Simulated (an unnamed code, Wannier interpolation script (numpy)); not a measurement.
**CaTl: Hall response under strain**

Aim: follow the Hall conductivities of CaTl as the cell is strained.

Main program and level: unnamed code; PBE, plane waves, spinors with spin–orbit coupling; Wannier interpolation.

## 1. The structure

The structure is cubic, space group Pm-3m (No. 221). The conventional cell has a = 3.847 Å, b = 3.847 Å, c = 3.847 Å, α = 90.00°, β = 90.00°, γ = 90.00°. Nearest to Ca lie 8 Tl at 3.33 Å. Nearest to Tl lie 8 Ca at 3.33 Å. Farther neighbours are not listed.

The cell is taken from the Crystallography Open Database. 

## 2. Self-consistent run, the unnamed code

Without spin–orbit coupling the spin Hall conductivity of a non-magnetic crystal vanishes, so the run uses two-component states. It also sets the energy scale for the windows of the Wannier step. A path through the zone is solved too, as a test for the model.

input.yaml

```yaml
crystal:
  lattice:
    - [3.847, 0.0, 0.0]
    - [0.0, 3.847, 0.0]
    - [0.0, 0.0, 3.847]
  atoms:
    - { symbol: Ca, position: [0.0, 0.0, 0.0] }
    - { symbol: Tl, position: [0.5, 0.5, 0.5] }
kpoints:
  mp_grid: { grid: [6, 6, 6] }
  band_path:
    path:
      - [0.0, 0.0, 0.0]
      - [0.0, 0.5, 0.0]
      - [0.5, 0.5, 0.0]
      - [0.0, 0.0, 0.0]
      - [0.5, 0.5, 0.5]
      - [0.0, 0.5, 0.0]
    npoints: 15
scf:
  occupations: { method: fermi_dirac, width: 0.05 }
  n_extra_bands: 23
  max_iter: 120
hamiltonian:
  xc: pbe
magnetization:
  noncollinear: true
  spin_orbit: true
output:
  write_bands: true
  eigenvalues: true
checkpoint:
  write: ck
```

Run with:

```bash
dft run input.yaml --threads 4 --pin off --max-ram 9216MiB --backend cpu --events-out ev --progress --plain --runs-dir out
```

Numbers of over 12 decimals in the logs are rounded to 6 here.

What it wrote:

```text
scf.n_extra_bands = 23 over 23 filled bands (N_el = 23.0): the run solves 46 bands
Engine: dft, x86_64-unknown-linux-gnu
Pseudopotentials: kind: paw_fr
Pseudopotential: Ca, paw_fr, valence charge 10, recommended cutoff 420 eV (normal), Ca.paw#standard-fr
Pseudopotential: Tl, paw_fr, valence charge 13, recommended cutoff 420 eV (normal), Tl.paw#standard-fr
Functional definition: PBE
[...]
k-point 0: bands = [... 19 lower, 0.9794, 10.6187, 10.6187, 10.6187, 10.6187, 11.2965, 11.2965, 12.7919, ... 19 higher]
  k-point 1: bands = [... 19 lower, 1.2652, 9.2932, 9.2932, 10.6701, 10.6701, 11.3416, 11.3416, 12.0335, ... 19 higher]
  k-point 2: bands = [... 19 lower, 2.0439, 7.0831, 7.0831, 10.7814, 10.7814, 10.9207, 10.9207, 11.4010, ... 19 higher]
  k-point 19: bands = [... 19 lower, 5.1463, 7.3370, 7.3370, 8.1944, 8.1944, 8.1944, 8.1944, 13.1749, ... 19 higher]
[key lines of the parts left out:]
SCF converged after 7 iterations
Magnetization: |M| = 0.0000 μB,  M = (+0.0000, +0.0000, +0.0000) μB
Free energy (F): -13297.863774 eV
Fermi energy:    9.327729 eV
```

It took 4.5 s on 4 threads of AMD EPYC 9R14 (Zen 4), shared host; peak memory 0.58 GiB; 17 s of CPU time.

Numbers from this step:

```
Fermi energy : 9.328 eV
```

The run, held to time reversal, converged; its Fermi energy lies at 9.33 eV on this program's zero.

## 3. Overlaps and projections

The dense sums are done on a tight-binding model made from this coarse mesh. The frozen window covers the Fermi energy, where the model has to be best; the outer window reaches high to give the trial orbitals states to project on.

Trial orbitals: Ca 4s, Ca 4p, Ca 3d, Tl 6s and Tl 6p (26 spinor functions). The windows are counted from the Fermi energy of the run before: outer to 26.7 eV above it, frozen to 3.0 eV.

input.yaml, the sections that differ from step 2:

```yaml
kpoints:
  mp_grid: { grid: [6, 6, 6] }
checkpoint:
  read: ck
output:
  wannier:
    kmesh: [4, 4, 4]
    projections:
      - { species: Ca, l: s, shell: 4 }
      - { species: Ca, l: p, shell: 4 }
      - { species: Ca, l: d, shell: 3 }
      - { species: Tl, l: s, shell: 6 }
      - { species: Tl, l: p, shell: 6 }
    seedname: w
    disentanglement:
      window: [0.83, 36.01]
      frozen_window: [0.83, 12.33]
      conv_tol: 1.0e-07
      mix: 0.5
    minimise: true
    conv_tol: 1.0e-05
    max_iter: 1500
    write_tb: true
# crystal, scf, hamiltonian, magnetization: as in step 2
```

What it wrote:

```text
Ca: the file doesn't list 3d, so it is added from the neutral free atom; the dataset's partial waves leave at most 8.5e-3 of an orbital's norm unspanned inside its sphere
Ca: the file doesn't list 4p, so it is added from the neutral free atom; the dataset's partial waves leave at most 1.1e-3 of an orbital's norm unspanned inside its sphere
[...]
Crystal: 2 atoms, lattice volume = 56.933 Å³
[...]
WARN: <dir> 2110 periodic images of 1966 elements of H(R) lie 4.88e-4 to 1.95e-3 Å beyond their element's nearest image, near the 9.77e-4 Å window within which an element is shared among its images; whether they share it moves the interpolated H(k) by 5.4e-2 eV (Frobenius norm, root mean square over the Brillouin zone); at the model's own mesh points H(k) does not change
[key lines of the parts left out:]
SCF converged after 2 iterations
Magnetization: |M| = 0.0000 μB,  M = (+0.0000, +0.0000, +0.0000) μB
Free energy (F): -13297.863774 eV
Fermi energy:    9.327735 eV
```

Run time: 11 s. Hardware: 4 threads; peak memory 0.73 GiB.

This step gave:

```yaml
gauge_invariant_spread: 33.23 Å²
total_spread: 42.71 Å²
line_searches_of_the_spread: 62
subspace_iterations: 88
mean_miss_of_frozen_states_between_mesh_points: 0.008382 eV
```

The run warns that some states missed the solver's threshold; the test on the path below shows whether that reached the model.

## 4. Interpolation on dense meshes

Now the model is summed over the zone. Several meshes show the convergence; the finer ones use the symmetry of the state to skip equivalent points.

A script picks the subspace from the projections, lowers the spread by a short descent, and takes spin and orbital operators from the orthonormalised projections. Pairs of states closer than 0.02 eV are damped in the spin and orbital sums (the key broadening serves the optics alone). Meshes are rounded to multiples of the Wannier mesh, and the results are averaged over the point group, which imposes its zeros and equalities. The tops of the windows are set anew from the energies on the Wannier mesh. 

berry.in

```
seed = w
model = projections
fermi_energy = 9.32773
temperature = 300
threads = 4
electrons = 5
meshes = 24 24 24  56 56 56  80 80 80
reduce_mesh = true
outer_window = 0.83 34.17
frozen_window = 0.83 12.33
subspace_iterations = 15
spread_steps = 150
start = atomic
broadening = 0.2
bands_file = bands.tsv
path = 0 0 0  0 0.5 0  0.5 0.5 0  0 0 0  0.5 0.5 0.5  0 0.5 0
check_window = 1.5
```

Run with:

```bash
python berry.py berry.in
```

What it wrote:

```text
Wannier interpolation of Berry-phase quantities

 bands 80, functions 26, k-points 64 (4 4 4), neighbours 6
 states in the outer window: 50 to 58; frozen: 8 to 12
 subspace: Omega_I = 33.6450 A^2 after 15 iterations; least singular value of the projections 1.29e-01; spread descent 40 steps; share on the trial orbitals 0.9846
 total spread 55.1498 A^2
   n      centre (A)                     spread (A^2)
   1    0.0000    0.0000    0.0000     2.3984
   2    0.0000    0.0000    0.0000     2.3984
   3    0.0000    0.0000    0.0000     3.0502
   4    0.0000    0.0000    0.0000     3.0502
   5    0.0000    0.0000    0.0000     3.0499
   6    0.0000    0.0000    0.0000     3.0499
[...]
sums are averaged over 96 operations of the point group (48 with time reversal)
 Fermi level of the model for 5 electrons at 300 K: 9.2699 eV (-58 meV from the typed one)

 bands on the path within 1.5 eV of the Fermi level: miss against the run's own, r.m.s. 19.1 meV, largest 56 meV (524 levels)
 model ready after 4 s

 anomalous Hall conductivity at the Fermi level (S/cm)
   mesh            T = 0: yz          zx          xy    |  T: yz          zx          xy       seconds   points summed
   24   24   24          0.0         0.0         0.0  |         0.0         0.0         0.0       2.9     13824
   56   56   56          0.0         0.0         0.0  |         0.0         0.0         0.0       1.7      7680
   80   80   80          0.0         0.0         0.0  |         0.0         0.0         0.0       4.1     18304
 mesh 24 24 24: spin Hall z:xy x:yz y:zx      33.2      33.2      33.2; orbital     357.3     357.3     357.3; Nernst   0.000   0.000   0.000
 mesh 56 56 56: spin Hall z:xy x:yz y:zx      31.2      31.2      31.2; orbital     355.6     355.6     355.6; Nernst   0.000   0.000   0.000
 mesh 80 80 80: spin Hall z:xy x:yz y:zx      30.8      30.8      30.8; orbital     355.5     355.5     355.5; Nernst   0.000   0.000   0.000
 largest part removed by the averaging on the shifted mesh 24 24 24 (noise of model and mesh): ahc 0, shc 2, ohc 7

 at the Fermi level, T = 300 K: states below 4.998, density of states 0.943 /eV a cell
[...]
plasma energies xx yy zz (eV):    5.783    5.783    5.783
[...]
spin Hall conductivity ((hbar/e) S/cm); rows current, columns field
   x         0.0        0.0        0.0
             0.0        0.0       30.8
             0.0      -30.8        0.0
   y         0.0        0.0      -30.8
             0.0        0.0        0.0
            30.8        0.0        0.0
   z         0.0       30.8        0.0
           -30.8        0.0        0.0
             0.0        0.0        0.0
 orbital (atom-centred) Hall conductivity ((hbar/e) S/cm); rows current, columns field
   x         0.0        0.0        0.0
             0.0        0.0      355.5
             0.0     -355.5        0.0
   y         0.0        0.0     -355.5
             0.0        0.0        0.0
           355.5        0.0        0.0
   z         0.0      355.5        0.0
          -355.5        0.0        0.0
             0.0        0.0        0.0
[...]
done after 12 s
```

Elapsed: 13 s, on 4 threads; peak memory 0.24 GiB.

Counting electrons on the dense mesh moves the Fermi energy by -58 meV from the typed one; the mesh and smearing of the self-consistent run and the miss of the model all enter. All sums of the script use the moved value.

The model follows the run's bands within 1.5 eV of the Fermi energy to 19 meV r.m.s. and 56 meV at worst, inside the 50 and 400 meV that were set as limits.

On the meshes from coarse to fine the spin Hall component z:xy at 300 K reads 33, 31 and 31 (hbar/e) S/cm. The last step changes it by about 1 %, so at the Fermi energy the sum has settled for this model.

T = 300 K, mesh [80, 80, 80]. The spin Hall conductivity, z:xy = x:yz = y:zx by shift of the Fermi energy, zero at the neutral filling:

```
shift of the Fermi energy (eV)  spin Hall conductivity, z:xy = x:yz = y:zx ((hbar/e) S/cm)
                         -1.50                                                       -35.5
                         -1.40                                                         -29
                         -1.35                                                       -25.3
                         -1.25                                                       -16.8
                         -1.20                                                       -12.3
                         -1.10                                                       -12.6
                         -1.00                                                       -34.1
                         -0.95                                                         -24
                         -0.85                                                         4.4
                         -0.75                                                        29.2
                         -0.70                                                        39.2
                         -0.60                                                        54.2
                         -0.55                                                        59.5
                         -0.45                                                        65.4
                         -0.35                                                        65.7
                         -0.30                                                        64.3
                         -0.20                                                        56.9
                         -0.10                                                        45.6
                         -0.05                                                        38.3
                          0.00                                                        30.8
                          0.05                                                        23.2
                          0.10                                                        18.9
                          0.20                                                        37.8
                          0.30                                                        66.5
                          0.35                                                        75.1
                          0.45                                                        84.1
                          0.55                                                        80.5
                          0.60                                                        75.2
                          0.70                                                        58.4
                          0.75                                                        47.6
                          0.85                                                        26.7
                          0.95                                                           6
                          1.00                                                        -3.2
                          1.10                                                       -18.9
                          1.20                                                       -24.2
                          1.25                                                       -17.9
                          1.35                                                        34.2
                          1.40                                                        60.5
                          1.50                                                        97.2
```

## 5. SCF on spinors, the unnamed code

The cell is changed (volume strain +0.060, counted from the unstrained cell), and the chain is run anew.

The cell differs from the one that the last finished run ended in (a 3.847 → 3.922 Å, b 3.847 → 3.922 Å, c 3.847 → 3.922 Å).

input.yaml, the sections that differ from step 3:

```yaml
crystal:
  lattice:
    - [3.92245053, 0.0, 0.0]
    - [0.0, 3.92245053, 0.0]
    - [0.0, 0.0, 3.92245053]
  atoms:
    - { symbol: Ca, position: [0.0, 0.0, 0.0] }
    - { symbol: Tl, position: [0.5, 0.5, 0.5] }
kpoints:
  mp_grid: { grid: [6, 6, 6] }
  band_path:
    path:
      - [0.0, 0.0, 0.0]
      - [0.0, 0.5, 0.0]
      - [0.5, 0.5, 0.0]
      - [0.0, 0.0, 0.0]
      - [0.5, 0.5, 0.5]
      - [0.0, 0.5, 0.0]
    npoints: 15
output:
  write_bands: true
  eigenvalues: true
checkpoint:
  write: ck
# scf, hamiltonian, magnetization: as in step 3
```

Run with:

```bash
dft run input.yaml --threads 4 --pin off --max-ram 9216MiB --backend cpu --events-out ev --progress --plain --runs-dir out
```

What it wrote:

```text
[...]
Crystal: 2 atoms, lattice volume = 60.349 Å³
Basis set: ecut = 420 eV, 1189 PW (Γ)
Bands: 46, of which v1, the nominal top of the filled ones, is band 23 counted from 1 (22 counted from 0)
Symmetry: 48 space group operations + 48 with time reversal
[...]
k-points: 20 of 216
Projection manifold: j_resolved (fully-relativistic pseudo-atomic orbitals)
[...]
k-point 0: bands = [... 19 lower, 0.5553, 9.9396, 9.9396, 9.9396, 9.9396, 10.5126, 10.5126, 11.9510, ... 19 higher]
  k-point 1: bands = [... 19 lower, 0.8214, 8.6014, 8.6014, 9.9949, 9.9949, 10.5891, 10.5891, 11.2590, ... 19 higher]
  k-point 2: bands = [... 19 lower, 1.5394, 6.4763, 6.4763, 10.1149, 10.1149, 10.2091, 10.2091, 10.6767, ... 19 higher]
  k-point 19: bands = [... 19 lower, 4.3815, 6.8207, 6.8207, 7.6442, 7.6442, 7.6442, 7.6442, 12.2659, ... 19 higher]
[key lines of the parts left out:]
SCF converged after 8 iterations
Magnetization: |M| = 0.0000 μB,  M = (+0.0000, +0.0000, +0.0000) μB
Free energy (F): -13297.861881 eV
Fermi energy:    8.626475 eV
```

Elapsed: 4.7 s, on 4 threads; peak memory 0.56 GiB.

This step gave:

- Fermi energy: 8.626 eV

The run, held to time reversal, converged; its Fermi energy lies at 8.63 eV on this program's zero.

## 6. Wannier functions

The Wannier step is made anew for this run.

Trial orbitals: Ca 4s, Ca 4p, Ca 3d, Tl 6s and Tl 6p (26 spinor functions). The windows are counted from the Fermi energy of the run before: outer to 25.7 eV above it, frozen to 3.0 eV.

input.yaml, the sections that differ from step 5:

```yaml
kpoints:
  mp_grid: { grid: [6, 6, 6] }
checkpoint:
  read: ck
output:
  wannier:
    kmesh: [4, 4, 4]
    projections:
      - { species: Ca, l: s, shell: 4 }
      - { species: Ca, l: p, shell: 4 }
      - { species: Ca, l: d, shell: 3 }
      - { species: Tl, l: s, shell: 6 }
      - { species: Tl, l: p, shell: 6 }
    seedname: w
    disentanglement: { window: [0.41, 34.3], frozen_window: [0.41, 11.63] }
# crystal, scf, hamiltonian, magnetization: as in step 5
```

What it wrote:

```text
[...]
Crystal: 2 atoms, lattice volume = 60.349 Å³
Basis set: ecut = 420 eV, 1189 PW (Γ)
Bands: 46, of which v1, the nominal top of the filled ones, is band 23 counted from 1 (22 counted from 0)
Symmetry: 48 space group operations + 48 with time reversal
[...]
k-points: 20 of 216
Projection manifold: j_resolved (fully-relativistic pseudo-atomic orbitals)
[...]
k-point 0: bands = [... 19 lower, 0.5553, 9.9396, 9.9396, 9.9396, 9.9396, 10.5127, 10.5127, 11.9510, ... 19 higher]
  k-point 1: bands = [... 19 lower, 0.8214, 8.6014, 8.6014, 9.9949, 9.9949, 10.5891, 10.5891, 11.2590, ... 19 higher]
  k-point 2: bands = [... 19 lower, 1.5395, 6.4763, 6.4763, 10.1148, 10.1148, 10.2090, 10.2090, 10.6766, ... 19 higher]
  k-point 19: bands = [... 19 lower, 4.3815, 6.8207, 6.8207, 7.6442, 7.6442, 7.6442, 7.6442, 12.2659, ... 19 higher]
[key lines of the parts left out:]
SCF converged after 3 iterations
Magnetization: |M| = 0.0000 μB,  M = (+0.0000, +0.0000, +0.0000) μB
Free energy (F): -13297.861881 eV
Fermi energy:    8.626488 eV
```

Wall time 9.2 s (4 threads); peak memory 0.74 GiB; 31 s of CPU time.

The run warns that some states missed the solver's threshold; the test on the path below shows whether that reached the model.

The run wrote the overlaps, projections and energies for the next step.

(Continued in part 2 of 2.)

[Logs and program files are shortened in this print: banners, set-up blocks, solver, clock and traceback lines can be left out without a mark of their own.]

[Logs are printed without paths, hosts, clocks, repeated set-up lines and the standing remarks that a program may print on its own settings, such as how far it seeks lower states.]

[Hosts, paths, dates, database ids (printed as entryN), source tags and the programs' standing remarks are cut or masked in the printed files.]

[Where a cell is said to come from a database of computed structures, the database is the Materials Project.]

[Lattice constants of own cells that a recipe calls measured were typed without a cited source.]
